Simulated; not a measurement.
# CuCl (R3m): relaxing the cell for a phonon run

Wanted: the relaxed cell of CuCl (R3m).

Method: DFT LDA, scalar-relativistic, plane waves, PAW; PAW set soft_1.

## Step 1: Set-up

The structure is trigonal, space group R3m (No. 160). The conventional cell has a = 3.834 Å, b = 3.834 Å, c = 9.206 Å, α = 90.00°, β = 90.00°, γ = 120.00°. Nearest to Cu lie 4 Cl at 2.32 to 2.38 Å. Cl has 4 Cu at 2.32 to 2.38 Å nearest. Farther neighbours and most contacts between anions are not listed.

## Step 2: Probe on a coarse mesh

First a cheap look: the gap decides the mesh and the occupations, the pressure tells how far the cell has to move.

input.yaml reads:

```yaml
crystal:
  lattice:
    - [1.9171589926, 1.1068722605, 3.0685595079]
    - [-1.9171589926, 1.1068722605, 3.0685595079]
    - [0.0, -2.213744521, 3.0685595079]
  atoms:
    - { symbol: Cu, position: [0.987294, 0.987294, 0.987294] }
    - { symbol: Cl, position: [0.245706, 0.245706, 0.245706] }
kpoints:
  mp_grid: { grid: [6, 6, 6] }
hamiltonian:
  xc: lda
  pseudopotentials: { kind: paw, paw: { folder: soft_1 }, xc_functional: pbe }
scf:
  occupations: { method: gaussian, width: 0.1 }
output:
  forces: true
  stress: true
  eigenvalues: true
```

The run is started by

```
> dft run input.yaml --threads 4 --pin off --max-ram 10240MiB --backend cpu --events-out ev --progress --plain --runs-dir out
```

Numbers of over 12 decimals in the logs are rounded to 6 here.

The log of the run:

```text
Engine: dft, x86_64-unknown-linux-gnu
Pseudopotentials: kind: paw
Pseudopotential: Cu, paw, valence charge 19, recommended cutoff 420 eV (normal), soft_1/Cu.paw
Pseudopotential: Cl, paw, valence charge 7, recommended cutoff 420 eV (normal), soft_1/Cl.paw
Functional definition: SPW92
  exchange = slater_x
  correlation = pw_c
Crystal: 2 atoms, lattice volume = 39.070 Å³
[...]
P = ⅓ Tr σ = -5.8404 GPa (-58.404 kbar)
--- Band table (eV; the first three rows and the last of 32) ---
  k-point 0: bands = [... 9 lower, 5.4063, 6.8995, 7.0275, 7.0275, 7.4332, 13.4989, 13.4989, 13.8173]
  k-point 1: bands = [... 9 lower, 5.3970, 6.4050, 6.8180, 6.8609, 8.4808, 13.0558, 13.8847, 14.0524]
  k-point 2: bands = [... 9 lower, 5.4376, 5.7780, 6.5155, 6.5760, 9.5905, 13.1175, 14.1438, 14.2472]
  k-point 31: bands = [... 9 lower, 5.4941, 5.6070, 6.4855, 6.4855, 9.6367, 13.7796, 13.8554, 13.8554]
[key lines of the parts left out:]
SCF converged after 9 iterations
Free energy (F): -7600.494664 eV
Fermi energy:    7.238173 eV
```

The job ended after 2 s (4 threads of Intel Xeon 6975P-C (Granite Rapids), shared host; peak memory 0.36 GiB).

Numbers from this step:

```yaml
pressure: -5.840 GPa
volume_per_atom: 19.53 Å³
gap_on_the_k_mesh: 0.4057 eV
direct_gap_on_mesh: 0.4057 eV
```

The coarse mesh shows a gap of 0.41 eV and a pressure of -5.8 GPa.

## Step 3: Relaxation, k-mesh 12×12×12

Harmonic phonons are second derivatives at a point where the forces vanish, and they are wanted at zero stress, so atoms and cell are relaxed first.

input.yaml, the sections that differ from step 2:

```yaml
kpoints:
  mp_grid: { grid: [12, 12, 12] }
scf:
  occupations: { method: gaussian, width: 0.02 }
output:
  forces: true
  stress: true
  eigenvalues: true
  write_density: true
  write_potential: true
  elf: true
  volumetric_format: npy
relax:
  adjacent_minimum: "off"
  f_tol: 0.005
  max_steps: 80
  cell: { stress_tol: 0.05 }
# crystal, hamiltonian: as in step 2
```

The log of the run:

```text
[...]
Crystal: 2 atoms, lattice volume = 39.070 Å³
Basis set: ecut = 420 eV, 749 PW (Γ)
Bands: 17, of which v1, the nominal top of the filled ones, is band 13 counted from 1 (12 counted from 0)
Symmetry: 6 space group operations
[...]
k-points: 189 of 1728 (time reversal used)
[...]
SCF iter   1: F=—  HF=-7601.291760 eV  |F-HF|=—  |Δ(HF+E_count)|=         —  Δρ=9.29e-2  dr2=3.12e0  ethr=3.10e-3  ⟨swp⟩=5.1  Hψ=17406  notcnv=0
[...]
SCF iter   9: F=-7600.495948 eV  HF=-7600.495948 eV  |F-HF|=1.31e-8  |Δ(HF+E_count)|=   8.38e-8  Δρ=7.59e-6  dr2=1.91e-8  ethr=3.85e-10  ⟨swp⟩=10.6  Hψ=24117  notcnv=0
SCF 1 converged in 9 iterations: F = -7600.495948 eV  dr2 = 1.91e-8
[...]
relax step   1: F+E_penalty+E_count = -7600.49594764 eV  Δ(F+E_penalty+E_count) = +0.000e0 eV  max|allowed force component| = 4.963e-2 eV/Å  Δτ_max = 0.0000 Å  P = -5.845 GPa  Ω = 39.070 Å³  (9 SCF iters, dr2 threshold 1.00e-7 eV, accepted)
Crystal: 2 atoms, lattice volume = 37.369 Å³
Basis set: ecut = 420 eV, 725 PW (Γ)
[...]
iter 1 solved again at ethr=7.59e-6 eV; its pass at ethr=3.10e-3 eV (dr2=1.97e-3 eV) is discarded
[...]
SCF iter   5: F=-7600.548189 eV  HF=-7600.548189 eV  |F-HF|=1.03e-7  |Δ(HF+E_count)|=   8.55e-7  Δρ=2.49e-5  dr2=8.61e-8  ethr=7.69e-10  ⟨swp⟩=7.6  Hψ=22330  notcnv=0
SCF 2 converged in 5 iterations: F = -7600.548189 eV  dr2 = 8.61e-8
relax step   2: F+E_penalty+E_count = -7600.54818861 eV  Δ(F+E_penalty+E_count) = -5.224e-2 eV  max|allowed force component| = 5.940e-2 eV/Å  Δτ_max = 0.0028 Å  P = -3.678 GPa  Ω = 37.369 Å³  energy of the carried Pulay correction = +7.631e-4 eV  (5 SCF iters, dr2 threshold 2.00e-7 eV, accepted)
Crystal: 2 atoms, lattice volume = 34.767 Å³
Basis set: ecut = 420 eV, 675 PW (Γ)
[...]
SCF iter   6: F=-7600.573845 eV  HF=-7600.573845 eV  |F-HF|=5.13e-8  |Δ(HF+E_count)|=   1.73e-7  Δρ=1.53e-5  dr2=5.77e-8  ethr=7.69e-10  ⟨swp⟩=10.0  Hψ=22802  notcnv=0
SCF 3 converged in 6 iterations: F = -7600.573845 eV  dr2 = 5.77e-8
  Residual-converged pass: ⟨swp⟩=1.0  Hψ=3976  notcnv=0  max |occ|·‖R‖ = 7.1e-9 eV (tolerance 1.0e-8 eV)  dr2=5.77e-8  dr2_onsite=6.68e-9  max |Δocc| = 2.2e-131
relax step   3: F+E_penalty+E_count = -7600.57384501 eV  Δ(F+E_penalty+E_count) = -2.566e-2 eV  max|allowed force component| = 4.137e-2 eV/Å  Δτ_max = 0.0095 Å  P = +1.164 GPa  Ω = 34.767 Å³  energy of the carried Pulay correction = +2.040e-3 eV  (6 SCF iters, dr2 threshold 2.00e-7 eV, accepted)
[...]
relax step   4: F+E_penalty+E_count = -7600.57559523 eV  Δ(F+E_penalty+E_count) = -1.750e-3 eV  max|allowed force component| = 4.439e-2 eV/Å  Δτ_max = 0.0017 Å  P = -0.088 GPa  Ω = 35.338 Å³  energy of the carried Pulay correction = +1.748e-3 eV  (5 SCF iters, dr2 threshold 2.00e-7 eV, accepted)
[...]
relax step   5: F+E_penalty+E_count = -7600.57645719 eV  Δ(F+E_penalty+E_count) = -8.620e-4 eV  max|allowed force component| = 1.767e-2 eV/Å  Δτ_max = 0.0133 Å  P = -0.033 GPa  Ω = 35.318 Å³  energy of the carried Pulay correction = +1.758e-3 eV  (6 SCF iters, dr2 threshold 1.23e-7 eV, accepted)
[...]
relax step   6: F+E_penalty+E_count = -7600.57668824 eV  Δ(F+E_penalty+E_count) = -2.311e-4 eV  max|allowed force component| = 1.195e-3 eV/Å  Δτ_max = 0.0094 Å  P = +0.000 GPa  Ω = 35.304 Å³  energy of the carried Pulay correction = +1.765e-3 eV  (6 SCF iters, dr2 threshold 1.95e-8 eV, accepted)
[...]
SCF iter   1: F=—  HF=-7600.575005 eV  |F-HF|=—  |Δ(HF+E_count)|=         —  Δρ=1.51e-4  dr2=2.28e-6  ethr=2.13e-6  ⟨swp⟩=2.8  Hψ=25221  notcnv=0
eigensolver tolerance schedule: the retry pair's looser diagonalisation over-reported the residual by 242.58 of it (diagonalisation noise at 0.20 of the residual, at the tolerance the schedule requests for it); recorded, not acted on — ethr = c·dr2/N_el stays at c = 1.0e-1
[...]
SCF iter   2: F=—  HF=-7600.575011 eV  |F-HF|=—  |Δ(HF+E_count)|=   5.84e-6  Δρ=5.12e-4  dr2=5.16e-5  ethr=8.76e-9  ⟨swp⟩=3.1  Hψ=6608  notcnv=0
[...]
SCF iter   7: F=-7600.575006 eV  HF=-7600.575006 eV  |F-HF|=9.09e-13  |Δ(HF+E_count)|=  1.09e-11  Δρ=9.72e-8  dr2=1.14e-12  ethr=1.00e-12  ⟨swp⟩=6.0  Hψ=13914  notcnv=0
SCF 7 converged in 7 iterations: F = -7600.575006 eV  dr2 = 1.14e-12
relax step   7: F+E_penalty+E_count = -7600.57500561 eV  Δ(F+E_penalty+E_count) = +1.683e-3 eV  max|allowed force component| = 1.273e-3 eV/Å  Δτ_max = 0.0000 Å  P = -0.015 GPa  Ω = 35.304 Å³  stress off target by 3.06e-2 GPa  SCF on the basis re-selected at this cell (its energy is not comparable with the rows above)  (7 SCF iters)
basis re-selected at this cell: Δ(F+E_penalty+E_count) = +1.683e-3 eV, ΔP = -0.016 GPa vs the last step (what re-selecting the basis moved, of the pressure what is left beyond the Pulay correction that the steps carried, after the strain that the cell walked since its last selection, with what the two solves' SCF thresholds leave and, on support functions, any second-order correction that the steps lacked; it is no measure of the basis error at this ecutwfc). The dense FFT grid was sized anew with the basis: this SCF ran on 25×25×25 points, the steps before it on 27×27×27, so part of this shift can come from that change (see relax.cell in the input reference). [rest of the remark cut]
SCF converged after 7 iterations
Free energy (F): -7600.575006 eV
[...]
Internal energy: -7600.575006 eV  (E = F + TS)
E sigma→0 (E₀):  -7600.575006 eV
Fermi energy:    8.759758 eV
[...]
--- Forces (eV/Å), atoms counted from 1 ---
  atom   1  Cu     0.00000000    -0.00000000     0.00127353
  atom   2  Cl     0.00000000    -0.00000000    -0.00127338
  max |Σ_I F_I| component: 1.57e-7 eV/Å
--- Stress (GPa, compression-positive) ---
       -0.030599      -0.000000      -0.000000
       -0.000000      -0.030599      -0.000000
       -0.000000      -0.000000       0.015683
  P = ⅓ Tr σ = -0.0152 GPa (-0.152 kbar)
--- Band table (eV; the first three rows and the last of 189) ---
  k-point 0: bands = [... 9 lower, 6.4601, 8.4366, 8.4408, 8.4408, 9.0783, 14.9760, 14.9760, 15.0038]
  k-point 1: bands = [... 9 lower, 6.4540, 8.1587, 8.3921, 8.3949, 9.4801, 14.8221, 15.0874, 15.1107]
  k-point 2: bands = [... 9 lower, 6.4441, 7.7359, 8.2691, 8.2693, 10.1807, 14.5483, 15.3481, 15.3658]
  k-point 188: bands = [... 9 lower, 6.5494, 6.6266, 7.6961, 7.6961, 11.3751, 15.4597, 15.4597, 15.6372]
--- Relaxed structure (6 steps of the walk, 6 accepted, 1 SCFs on fresh bases) ---
  F+E_penalty+E_count = -7600.57500561 eV   max|allowed force component| = 1.273e-3 eV/Å   (the final SCF, on the basis selected at the relaxed cell)
  cell:  # Å, volume = 35.3041 Å³
    - [1.842189, 1.063588, 3.003076]
    - [-1.842189, 1.063588, 3.003076]
    - [-1.3728159073881554e-17, -2.127177, 3.003076]
  atoms:
    - { symbol: Cu, position: [0.991288, 0.991288, 0.991288] }
    - { symbol: Cl, position: [0.241712, 0.241712, 0.241712] }
```

Elapsed: 14 s, on 4 threads; peak memory 0.53 GiB; 52 s of CPU time.

Relaxation path:

```csv
step,energy less that of the first step (eV),largest force component (eV/Å),pressure (GPa),volume (Å³)
1,0.0000,0.0496,-5.84,39.07
2,-0.0522,0.0594,-3.68,37.37
3,-0.0779,0.0414,1.16,34.77
4,-0.0796,0.0444,-0.09,35.34
5,-0.0805,0.0177,-0.03,35.32
6,-0.0807,0.0012,0.00,35.30
7*,-0.0791,0.0013,-0.02,35.30
```

Relaxation steps marked * repeat the geometry before them on a plane-wave basis chosen anew for their cell, so energy and pressure can jump there.

Forces are held to the 6 operations that the run works with; a distortion that breaks them can't arise in this run.

```csv
cell as run,before,after,change
a (Å),3.784,3.680,-2.7 %
b (Å),3.784,3.680,-2.7 %
c (Å),3.784,3.680,-2.7 %
α (°),60.89,60.08,-1.3 %
β (°),60.89,60.08,-1.3 %
γ (°),60.89,60.08,-1.3 %
volume (Å³/atom),19.53,17.65,-9.6 %
```

The atoms that moved most (Å, as changes of fractional coordinates times the final cell):

```csv
atom,dx,dy,dz,length
Cu1,0.000,0.000,0.036,0.036
Cl2,0.000,0.000,-0.036,0.036
```

The relaxed structure:

```xyz
2
Lattice="1.8422 1.0636 3.0031 -1.8422 1.0636 3.0031 0.0000 -2.1272 3.0031" Properties=species:S:1:pos:R:3 pbc="T T T"
Cu    0.0000    0.0000    8.9307
Cl    0.0000    0.0000    2.1776
```

Numbers from this step:

```
pressure           : -0.01517 GPa
gap on the k-mesh  : 0.6374 eV
volume per atom    : 17.65 Å³
direct gap on mesh : 0.6374 eV
```

Electrostatic potential energy in the ac plane of the conventional cell at fractional y = 0.000, with atoms of Cu and Cl within 0.2 Å of it. With pseudopotentials it is smooth inside the atoms' cores, unlike the true potential.

Ten even steps from '_' (-39 eV) to '@' (13 eV), each cell a mean:
```
____..**%%@@@@@@@@@@%%==____
..::++%%@@@@@@%%@@@@%%##--..
####%%@@@@@@@@@@@@@@@@@@%%##
@@@@@@@@@@@@@@@@@@@@@@@@@@@@
@@@@@@@@@@@@@@@@@@@@@@@@@@@@
@@@@@@@@@@@@@@@@@@@@@@@@@@@@
@@@@@@@@@@@@@@@@@@@@@@@@@@@@
@@@@@@@@@@@@%%%%%%@@@@@@@@@@
@@@@@@@@@@%%%%%%%%@@@@@@@@@@
@@@@@@@@@@%%%%%%%%@@@@@@@@@@
@@@@@@@@@@@@%%%%@@@@@@@@@@@@
@@@@@@@@@@@@@@@@@@@@@@@@@@@@
@@@@@@@@@@@@@@@@@@@@@@@@@@@@
@@@@@@@@@@@@@@@@@@@@@@@@@@@@
@@@@@@@@@@@@@@@@@@@@@@@@@@@@
##%%%%@@@@@@@@%%@@@@@@@@%%##
..::++%%@@@@@@%%@@@@%%##==::
____::**%%@@@@@@@@@@%%==..__
____::**@@@@@@@@@@@@%%==..__
..::++%%@@@@@@@@@@@@@@##==::
####%%@@@@@@@@@@@@@@@@@@%%##
**##%%@@@@@@@@@@@@@@@@@@%%##
..::++%%@@@@@@@@@@@@@@##--..
____..**%%@@@@@@@@@@%%==____
```
Columns run along a (3.7 Å; values clipped at the 3rd and 97th percentile), rows up along c (9.0 Å), edges of the conventional cell, whose origin can differ from the input's. Atoms in or near the plane, at fractional coordinates: Cu at (0.00, 0.99), Cl at (0.00, 0.24).

ELF in the ac plane of the conventional cell at fractional y = 0.000, with atoms of Cu and Cl within 0.2 Å of it. It is the smooth field of the valence electrons, not physical close to the nuclei.

Values, 24 rows by 14 columns, each cell a mean:
```
0.55 0.34 0.16 0.15 0.18 0.36 0.51 0.56 0.47 0.28 0.16 0.15 0.21 0.42
0.22 0.18 0.15 0.15 0.27 0.51 0.66 0.69 0.62 0.42 0.21 0.14 0.16 0.19
0.18 0.17 0.15 0.18 0.33 0.55 0.66 0.68 0.64 0.48 0.26 0.15 0.15 0.18
0.15 0.13 0.12 0.15 0.27 0.44 0.53 0.55 0.51 0.38 0.22 0.13 0.12 0.14
0.06 0.06 0.06 0.08 0.13 0.20 0.25 0.27 0.24 0.18 0.11 0.07 0.05 0.06
0.02 0.03 0.04 0.06 0.08 0.11 0.12 0.12 0.12 0.10 0.07 0.05 0.03 0.02
0.02 0.03 0.05 0.08 0.11 0.12 0.13 0.13 0.13 0.12 0.10 0.07 0.04 0.02
0.02 0.03 0.07 0.12 0.15 0.16 0.16 0.16 0.16 0.16 0.14 0.10 0.05 0.03
0.02 0.04 0.08 0.16 0.22 0.25 0.26 0.26 0.26 0.24 0.20 0.13 0.06 0.03
0.02 0.03 0.09 0.20 0.33 0.43 0.48 0.49 0.47 0.40 0.29 0.16 0.06 0.03
0.01 0.03 0.08 0.20 0.37 0.52 0.59 0.62 0.57 0.47 0.31 0.15 0.05 0.02
0.01 0.02 0.05 0.14 0.28 0.43 0.51 0.54 0.49 0.37 0.22 0.10 0.03 0.01
0.01 0.02 0.03 0.06 0.12 0.21 0.27 0.29 0.25 0.18 0.10 0.04 0.02 0.01
0.10 0.08 0.06 0.06 0.08 0.11 0.14 0.14 0.13 0.10 0.07 0.06 0.07 0.09
0.44 0.39 0.28 0.18 0.12 0.13 0.15 0.16 0.15 0.12 0.14 0.21 0.33 0.41
0.75 0.74 0.64 0.43 0.22 0.15 0.16 0.17 0.16 0.16 0.28 0.52 0.69 0.75
0.74 0.79 0.83 0.71 0.40 0.18 0.15 0.15 0.15 0.23 0.52 0.78 0.83 0.77
0.37 0.60 0.82 0.81 0.58 0.24 0.14 0.13 0.15 0.35 0.69 0.84 0.76 0.51
0.41 0.60 0.81 0.81 0.62 0.28 0.13 0.10 0.16 0.41 0.71 0.83 0.75 0.53
0.78 0.81 0.82 0.73 0.51 0.22 0.08 0.06 0.11 0.32 0.60 0.78 0.82 0.80
0.65 0.64 0.57 0.43 0.26 0.10 0.04 0.03 0.05 0.15 0.32 0.49 0.60 0.65
0.20 0.20 0.20 0.17 0.12 0.07 0.04 0.03 0.05 0.09 0.14 0.18 0.20 0.20
0.20 0.17 0.16 0.16 0.13 0.11 0.10 0.10 0.10 0.12 0.14 0.16 0.16 0.18
0.60 0.35 0.17 0.16 0.15 0.19 0.27 0.30 0.25 0.17 0.15 0.16 0.21 0.45
```
Columns run along a (3.7 Å), rows up along c (9.0 Å), edges of the conventional cell, whose origin can differ from the input's. Atoms in or near the plane, at fractional coordinates: Cu at (0.00, 0.99), Cl at (0.00, 0.24).

Valence density in the ac plane of the conventional cell at fractional y = 0.000, with atoms of Cu and Cl within 0.2 Å of it. It is the smooth field of the valence electrons, not physical close to the nuclei.

Values in e/Å³, 24 rows by 14 columns, each cell a mean:
```
47 22  4  1  0  0  0  0  0  0  0  1  8 31
 6  4  1  0  0  0  0  0  0  0  0  1  2  5
 1  0  0  0  0  0  0  0  0  0  0  0  0  0
 0  0  0  0  0  0  0  0  0  0  0  0  0  0
 0  0  0  0  0  0  0  0  0  0  0  0  0  0
 0  0  0  0  0  0  0  0  0  0  0  0  0  0
 0  0  0  0  0  0  0  0  0  0  0  0  0  0
 0  0  0  0  0  0  0  0  0  0  0  0  0  0
 0  0  0  0  0  0  0  0  0  0  0  0  0  0
 0  0  0  0  0  0  1  1  0  0  0  0  0  0
 0  0  0  0  0  0  0  0  0  0  0  0  0  0
 0  0  0  0  0  0  0  0  0  0  0  0  0  0
 0  0  0  0  0  0  0  0  0  0  0  0  0  0
 0  0  0  0  0  0  0  0  0  0  0  0  0  0
 0  0  0  0  0  0  0  0  0  0  0  0  0  0
 1  1  0  0  0  0  0  0  0  0  0  0  0  1
 2  1  1  1  0  0  0  0  0  0  0  1  1  2
 1  1  2  1  0  0  0  0  0  0  1  1  2  1
 1  1  2  1  0  0  0  0  0  0  1  1  2  1
 2  1  1  1  0  0  0  0  0  0  0  1  1  2
 1  1  0  0  0  0  0  0  0  0  0  0  1  1
 1  1  0  0  0  0  0  0  0  0  0  0  0  1
 7  4  1  0  0  0  0  0  0  0  0  1  2  5
49 23  4  1  0  0  0  0  0  0  0  1  9 32
```
Columns run along a (3.7 Å), rows up along c (9.0 Å), edges of the conventional cell, whose origin can differ from the input's. Atoms in or near the plane, at fractional coordinates: Cu at (0.00, 0.99), Cl at (0.00, 0.24).

In this step the volume went from 19.53 to 17.65 Å³/atom.

(Continued in part 2 of 2.)

[Logs are printed without paths, hosts, clocks, repeated set-up lines and the standing remarks that a program may print on its own settings, such as how far it seeks lower states.]

[Hosts, paths, dates, database ids (printed as entryN), source tags and the programs' standing remarks are cut or masked in the printed files.]
